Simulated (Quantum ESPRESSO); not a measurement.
## CrCl3: orders under biaxial strain

How does biaxial strain change the magnetic state of CrCl3?

Method: PBE with U = 3.5 eV on Cr d (ortho-atomic projectors); plane waves with GBRV 1.5 PBE potentials, no spin-orbit coupling, in Quantum ESPRESSO 7.5.

### Step 1. Starting point

It takes space group R-3 (No. 148, trigonal). The conventional cell has a = 5.996 Å, b = 5.996 Å, c = 17.885 Å, α = 90.00°, β = 90.00°, γ = 120.00°. Nearest to Cr lie 6 Cl at 2.35 Å. Nearest to Cl lie 2 Cr at 2.35 Å. Farther neighbours and most contacts between anions are not listed.

The cell comes from Materials Project 2023-11-01, a database of computed structures, and need not be the stable phase.

### Step 2. Biaxial 0.96, ferro ++

Lengths in the Cartesian xy plane scale by the factor; z is kept. Atoms keep their fractional places. Seeded atoms are those given a starting moment.

The input, pw.in:

```
&CONTROL
  calculation = 'scf'
  prefix = 'pwscf'
  outdir = './tmp'
  pseudo_dir = './pseudo'
  disk_io = 'nowf'
  tprnfor = .true.
  tstress = .true.
/
&SYSTEM
  ibrav = 0
  nat = 8
  ntyp = 2
  ecutwfc = 40
  ecutrho = 280
  nbnd = 50
  occupations = 'smearing'
  smearing = 'fd'
  degauss = 0.00367493
  nspin = 2
  starting_magnetization(1) = 0.2143
  starting_magnetization(2) = 0
/
&ELECTRONS
  conv_thr = 1.6d-08
  electron_maxstep = 150
  mixing_beta = 0.3
/
ATOMIC_SPECIES
Cr     51.9961 cr_pbe_v1.5.uspp.F.UPF
Cl     35.4500 cl_pbe_v1.4.uspp.F.UPF
CELL_PARAMETERS bohr
   5.4388827982    3.1401404477   11.2660490109
  -5.4388827982    3.1401404477   11.2660490109
   0.0000000000   -6.2802808953   11.2660490109
ATOMIC_POSITIONS crystal
Cr      0.3334694100    0.3334694100    0.3334694100
Cr      0.6665305900    0.6665305900    0.6665305900
Cl      0.7189922000    0.0743753200    0.4306540800
Cl      0.9256246800    0.5693459200    0.2810078000
Cl      0.0743753200    0.4306540800    0.7189922000
Cl      0.5693459200    0.2810078000    0.9256246800
Cl      0.2810078000    0.9256246800    0.5693459200
Cl      0.4306540800    0.7189922000    0.0743753200
K_POINTS automatic
4 4 4 0 0 0
HUBBARD {ortho-atomic}
U Cr-3d 3.5000
```

Command:

```
$ OMP_NUM_THREADS=1 mpirun -n 4 pw.x -nk 4 -in pw.in > pw.out
```

Log:

```text
Program PWSCF v.7.5 starts

     Message from routine setup:
     using ibrav=0 with symmetry is DISCOURAGED, use correct ibrav instead

     K-points division:     npool     =       4
     Subspace diagonalization in iterative solution of the eigenvalue problem:

     bravais-lattice index     =            0
     lattice parameter (alat)  =      12.8983  a.u.
     unit-cell volume          =    1154.4674 (a.u.)^3
     number of atoms/cell      =            8
     number of atomic types    =            2
     number of electrons       =        70.00
     number of Kohn-Sham states=           50
     kinetic-energy cutoff     =      40.0000  Ry
     charge density cutoff     =     280.0000  Ry
     scf convergence threshold =      1.6E-08
     mixing beta               =       0.3000
     number of iterations used =            8  plain     mixing
     Exchange-correlation=  SLA  PW   PBX  PBC
                           (   1   4   3   4   0   0   0)
     Hubbard projectors: ortho-atomic
     Hubbard parameters of DFT+U (Dudarev formulation) in eV:
     U(Cr-3d) =  3.5000

     Internal variables: lda_plus_u =T, lda_plus_u_kind = 0

     Internal variables: orbital_resolved =F, hub_pot_fix =F, apply_U = F

     celldm(1)=  12.898286  celldm(2)=   0.000000  celldm(3)=   0.000000
     celldm(4)=   0.000000  celldm(5)=   0.000000  celldm(6)=   0.000000

     crystal axes: (cart. coord. in units of alat)
               a(1) = (   0.421675   0.243454   0.873453 )
               a(2) = (  -0.421675   0.243454   0.873453 )
               a(3) = (   0.000000  -0.486908   0.873453 )

     reciprocal axes: (cart. coord. in units 2 pi/alat)
               b(1) = (  1.185748  0.684592  0.381627 )
               b(2) = ( -1.185748  0.684592  0.381627 )
               b(3) = (  0.000000 -1.369184  0.381627 )

     PseudoPot. # 1 for Cr read from file:
     cr_pbe_v1.5.uspp.F.UPF
     Pseudo is Ultrasoft + core correction, Zval = 14.0

     PseudoPot. # 2 for Cl read from file:
     cl_pbe_v1.4.uspp.F.UPF
     Pseudo is Ultrasoft + core correction, Zval =  7.0

     atomic species   valence    mass     pseudopotential
     Cr               14.00    51.99610     Cr( 1.00)
     Cl                7.00    35.45000     Cl( 1.00)

     Starting magnetic structure
     atomic species   magnetization
     Cr              0.214
     Cl              0.000

      6 Sym. Ops., with inversion, found

   Cartesian axes

     site n.     atom                  positions (alat units)
         1        Cr     tau(   1) = (   0.0000000   0.0000000   0.8738097  )
         2        Cr     tau(   2) = (  -0.0000000   0.0000000   1.7465498  )
         3        Cl     tau(   3) = (   0.2718187  -0.0165404   1.0691255  )
         4        Cl     tau(   4) = (   0.1502338   0.2271317   1.5512340  )
         5        Cl     tau(   5) = (  -0.1502338  -0.2271317   1.0691255  )
         6        Cl     tau(   6) = (   0.1215849  -0.2436721   1.5512340  )
         7        Cl     tau(   7) = (  -0.2718187   0.0165404   1.5512340  )
         8        Cl     tau(   8) = (  -0.1215849   0.2436721   1.0691255  )

     number of k points=    14  Fermi-Dirac smearing, width (Ry)=  0.0037
                       cart. coord. in units 2pi/alat
        k(    1) = (   0.0000000   0.0000000   0.0000000), wk =   0.0156250
        k(    2) = (   0.0000000  -0.3422959   0.0954068), wk =   0.0937500
        k(    3) = (   0.0000000   0.6845918  -0.1908135), wk =   0.0468750
        k(    4) = (  -0.2964369  -0.1711479   0.1908135), wk =   0.0937500
        k(    5) = (  -0.2964369   0.8557397  -0.0954068), wk =   0.0937500
        [... 9 further k-points ...]

     Dense  grid:    91285 G-vectors     FFT dimensions: (  72,  72,  72)

     Smooth grid:    39411 G-vectors     FFT dimensions: (  54,  54,  54)

     Check: negative core charge=   -0.000003
     Generating pointlists ...
     new r_m :   0.1382 (alat units)  1.7830 (a.u.) for type    1
     new r_m :   0.1382 (alat units)  1.7830 (a.u.) for type    2

     Initial potential from superposition of free atoms

     starting charge      67.9999, renormalised to      70.0000

     negative rho (up, down):  4.718E-02 4.723E-02

     STARTING HUBBARD OCCUPATIONS:

     =================== HUBBARD OCCUPATIONS ===================
     ------------------------ ATOM    1 ------------------------
     Tr[ns(  1)] (up, down, total) =   3.40000  0.00000  3.40000
     Atomic magnetic moment for atom   1 =   3.40000
     [... lines left out ...]
     ------------------------ ATOM    2 ------------------------
     Tr[ns(  2)] (up, down, total) =   3.40000  0.00000  3.40000
     Atomic magnetic moment for atom   2 =   3.40000
     [... lines left out ...]
     Number of occupied Hubbard levels =    6.8000

     Atomic wfc used for Hubbard projectors are orthogonalized

     Starting wfcs are   44 randomized atomic wfcs +    6 random wfcs

     Self-consistent Calculation

     iteration #  1     ecut=    40.00 Ry     beta= 0.30
     Davidson diagonalization with overlap
     ethr =  1.00E-02,  avg # of iterations =  5.4

     =================== HUBBARD OCCUPATIONS ===================
     ------------------------ ATOM    1 ------------------------
     Tr[ns(  1)] (up, down, total) =   3.72329  0.48542  4.20872
     Atomic magnetic moment for atom   1 =   3.23787
     [... lines left out ...]
     ------------------------ ATOM    2 ------------------------
     Tr[ns(  2)] (up, down, total) =   3.72329  0.48542  4.20872
     Atomic magnetic moment for atom   2 =   3.23787
     [... lines left out ...]
     Number of occupied Hubbard levels =    8.4174

     Threshold (ethr) on eigenvalues was too large:
     Diagonalizing with lowered threshold

     Davidson diagonalization with overlap
     ethr =  4.93E-04,  avg # of iterations =  3.1

     negative rho (up, down):  4.589E-02 4.700E-02

     total energy              =    -551.02719317 Ry
     estimated scf accuracy    <       0.40525363 Ry

     total magnetization       =     6.00 Bohr mag/cell
     absolute magnetization    =     7.02 Bohr mag/cell

     iteration #  2     ecut=    40.00 Ry     beta= 0.30
     Davidson diagonalization with overlap
     ethr =  5.79E-04,  avg # of iterations =  2.2

     negative rho (up, down):  4.442E-02 4.874E-02

     total energy              =    -551.07482170 Ry
     estimated scf accuracy    <       0.08556497 Ry

     total magnetization       =     6.00 Bohr mag/cell
     absolute magnetization    =     6.82 Bohr mag/cell

     [... further iterations left out ...]

     iteration # 13     ecut=    40.00 Ry     beta= 0.30
     Davidson diagonalization with overlap
     ethr =  1.53E-10,  avg # of iterations =  2.0

     negative rho (up, down):  4.315E-02 5.327E-02

     total energy              =    -551.10601538 Ry
     estimated scf accuracy    <       0.00000002 Ry

     total magnetization       =     6.00 Bohr mag/cell
     absolute magnetization    =     6.81 Bohr mag/cell

     iteration # 14     ecut=    40.00 Ry     beta= 0.30
     Davidson diagonalization with overlap
     ethr =  3.36E-11,  avg # of iterations =  2.0

     negative rho (up, down):  4.315E-02 5.327E-02

     Magnetic moment per site  (integrated on atomic sphere of radius R)
     atom   1 (R=0.138)  charge= 11.6319  magn=  2.7316
     atom   2 (R=0.138)  charge= 11.6319  magn=  2.7316
     atom   3 (R=0.138)  charge=  4.9714  magn= -0.0356
     atom   4 (R=0.138)  charge=  4.9714  magn= -0.0356
     atom   5 (R=0.138)  charge=  4.9714  magn= -0.0356
     atom   6 (R=0.138)  charge=  4.9714  magn= -0.0356
     atom   7 (R=0.138)  charge=  4.9714  magn= -0.0356
     atom   8 (R=0.138)  charge=  4.9714  magn= -0.0356

     End of self-consistent calculation

     =================== HUBBARD OCCUPATIONS ===================
     ------------------------ ATOM    1 ------------------------
     Tr[ns(  1)] (up, down, total) =   3.70829  0.59605  4.30434
     Atomic magnetic moment for atom   1 =   3.11224
     [... lines left out ...]
     ------------------------ ATOM    2 ------------------------
     Tr[ns(  2)] (up, down, total) =   3.70829  0.59605  4.30434
     Atomic magnetic moment for atom   2 =   3.11224
     [... lines left out ...]
     Number of occupied Hubbard levels =    8.6087

     [... lines left out ...]
     the Fermi energy is     5.4056 ev

!    total energy              =    -551.10601555 Ry
     estimated scf accuracy    <          3.9E-09 Ry
     smearing contrib. (-TS)   =      -0.00000000 Ry
     internal energy E=F+TS    =    -551.10601555 Ry

     The total energy is F=E-TS. E is the sum of the following terms:
     one-electron contribution =    -375.23790761 Ry
     hartree contribution      =     210.03886220 Ry
     xc contribution           =    -102.01420116 Ry
     ewald contribution        =    -284.14904821 Ry
     Hubbard energy            =       0.25627923 Ry

     total magnetization       =     6.00 Bohr mag/cell
     absolute magnetization    =     6.81 Bohr mag/cell

     convergence has been achieved in  14 iterations

     negative rho (up, down):  4.315E-02 5.327E-02

     Forces acting on atoms (cartesian axes, Ry/au):

     atom    1 type  1   force =    -0.00000000    0.00000000   -0.00047026
     atom    2 type  1   force =    -0.00000000   -0.00000000    0.00047026
     atom    3 type  2   force =     0.01193675    0.02018701    0.03030974
     atom    4 type  2   force =    -0.01151409    0.02043103   -0.03030974
     atom    5 type  2   force =     0.01151409   -0.02043103    0.03030974
     atom    6 type  2   force =     0.02345084   -0.00024402   -0.03030974
     atom    7 type  2   force =    -0.01193675   -0.02018701   -0.03030974
     atom    8 type  2   force =    -0.02345084    0.00024402    0.03030974

     Total force =     0.093875     Total SCF correction =     0.000085

     Computing stress (Cartesian axis) and pressure

     negative rho (up, down):  4.315E-02 5.327E-02
          total   stress  (Ry/bohr**3)                   (kbar)     P=       92.20
   0.00069744  -0.00000000   0.00000000          102.60       -0.00        0.00
   0.00000000   0.00069744  -0.00000000            0.00      102.60       -0.00
   0.00000000  -0.00000000   0.00048533            0.00       -0.00       71.39

=------------------------------------------------------------------------------=
   JOB DONE.
=------------------------------------------------------------------------------=
```

Elapsed: 1.9 min, on 4 MPI ranks of Arm Neoverse V1, shared host; peak memory 0.94 GiB.

Spin moment in the atom's sphere by atom:

| atom | spin moment in the atom's sphere (μB) |
| --- | --- |
| Cr1 | 2.73 |
| Cr2 | 2.73 |
| Cl3 | -0.04 |
| Cl4 | -0.04 |
| Cl5 | -0.04 |
| Cl6 | -0.04 |
| Cl7 | -0.04 |
| Cl8 | -0.04 |

Read from the output:

* smearing term TS: 1.50e-12 eV
* pressure: 9.220 GPa
* magnetization: 6 μB
* absolute magnetization: 6.806 μB
* final state: ferromagnetic

### Step 3. Biaxial 0.96, antiferro +-

Changes to pw.in since step 2:

```diff
@@ -12,6 +12,6 @@
   nat = 8
-  ntyp = 2
+  ntyp = 3
   ecutwfc = 40
   ecutrho = 280
-  nbnd = 50
+  nbnd = 47
   occupations = 'smearing'
@@ -21,3 +21,4 @@
   starting_magnetization(1) = 0.2143
-  starting_magnetization(2) = 0
+  starting_magnetization(2) = -0.2143
+  starting_magnetization(3) = 0
 /
@@ -29,3 +30,4 @@
 ATOMIC_SPECIES
-Cr     51.9961 cr_pbe_v1.5.uspp.F.UPF
+Cr1    51.9961 cr_pbe_v1.5.uspp.F.UPF
+Cr2    51.9961 cr_pbe_v1.5.uspp.F.UPF
 Cl     35.4500 cl_pbe_v1.4.uspp.F.UPF
@@ -36,4 +38,4 @@
 ATOMIC_POSITIONS crystal
-Cr      0.3334694100    0.3334694100    0.3334694100
-Cr      0.6665305900    0.6665305900    0.6665305900
+Cr1     0.3334694100    0.3334694100    0.3334694100
+Cr2     0.6665305900    0.6665305900    0.6665305900
 Cl      0.7189922000    0.0743753200    0.4306540800
@@ -47,2 +49,3 @@
 HUBBARD {ortho-atomic}
-U Cr-3d 3.5000
+U Cr1-3d 3.5000
+U Cr2-3d 3.5000
```

Log:

```text
     [... lines left out ...]
Program PWSCF v.7.5 starts
     [... lines left out ...]
     number of atoms/cell      =            8
     [... lines left out ...]
     number of electrons       =        70.00
     number of Kohn-Sham states=           47
     kinetic-energy cutoff     =      40.0000  Ry
     charge density cutoff     =     280.0000  Ry
     scf convergence threshold =      1.6E-08
     [... lines left out ...]
      3 Sym. Ops. (no inversion) found
     [... lines left out ...]
     number of k points=    14  Fermi-Dirac smearing, width (Ry)=  0.0037
     [... lines left out ...]
     iteration # 14     ecut=    40.00 Ry     beta= 0.30
     [... lines left out ...]
     Magnetic moment per site  (integrated on atomic sphere of radius R)
     atom   1 (R=0.138)  charge= 11.6302  magn=  2.7012
     atom   2 (R=0.138)  charge= 11.6302  magn= -2.7012
     atom   3 (R=0.138)  charge=  4.9715  magn=  0.0001
     atom   4 (R=0.138)  charge=  4.9715  magn= -0.0001
     atom   5 (R=0.138)  charge=  4.9715  magn=  0.0001
     atom   6 (R=0.138)  charge=  4.9715  magn= -0.0001
     atom   7 (R=0.138)  charge=  4.9715  magn= -0.0001
     atom   8 (R=0.138)  charge=  4.9715  magn=  0.0001
     [... lines left out ...]
     Tr[ns(  1)] (up, down, total) =   3.69465  0.61000  4.30465
     [... lines left out ...]
     Tr[ns(  2)] (up, down, total) =   0.61000  3.69465  4.30466
     [... lines left out ...]
     the Fermi energy is     5.3837 ev
!    total energy              =    -551.10462263 Ry
     estimated scf accuracy    <       0.00000001 Ry
     smearing contrib. (-TS)   =      -0.00000000 Ry
     [... lines left out ...]
     total magnetization       =     0.00 Bohr mag/cell
     absolute magnetization    =     6.71 Bohr mag/cell
     convergence has been achieved in  14 iterations
     [... lines left out ...]
     Total force =     0.096894     Total SCF correction =     0.000334
     [... lines left out ...]
          total   stress  (Ry/bohr**3)                   (kbar)     P=       91.12
     [... lines left out ...]
```

Wall time 1.9 min (4 MPI ranks); peak memory 0.95 GiB; 7.5 min of CPU time.

Spin moment in the atom's sphere by atom:

| atom | spin moment in the atom's sphere (μB) |
| --- | --- |
| Cr1 | 2.70 |
| Cr2 | -2.70 |
| Cl3 | 0.00 |
| Cl4 | 0.00 |
| Cl5 | 0.00 |
| Cl6 | 0.00 |
| Cl7 | 0.00 |
| Cl8 | 0.00 |

Numbers from this step:

- smearing term TS: 6.70e-13 eV
- pressure: 9.112 GPa
- magnetization: 0 μB
- absolute magnetization: 6.706 μB
- final state: antiferromagnetic

[end of part 1 of 2]

[Logs and program files are shortened in this print: banners, set-up blocks, solver, clock and traceback lines can be left out without a mark of their own.]

[Logs are printed without paths, hosts, clocks, repeated set-up lines and the standing remarks that a program may print on its own settings, such as how far it seeks lower states.]

[Hosts, paths, dates, database ids (printed as entryN), source tags and the programs' standing remarks are cut or masked in the printed files.]

[Where a cell is said to come from a database of computed structures, the database is the Materials Project.]
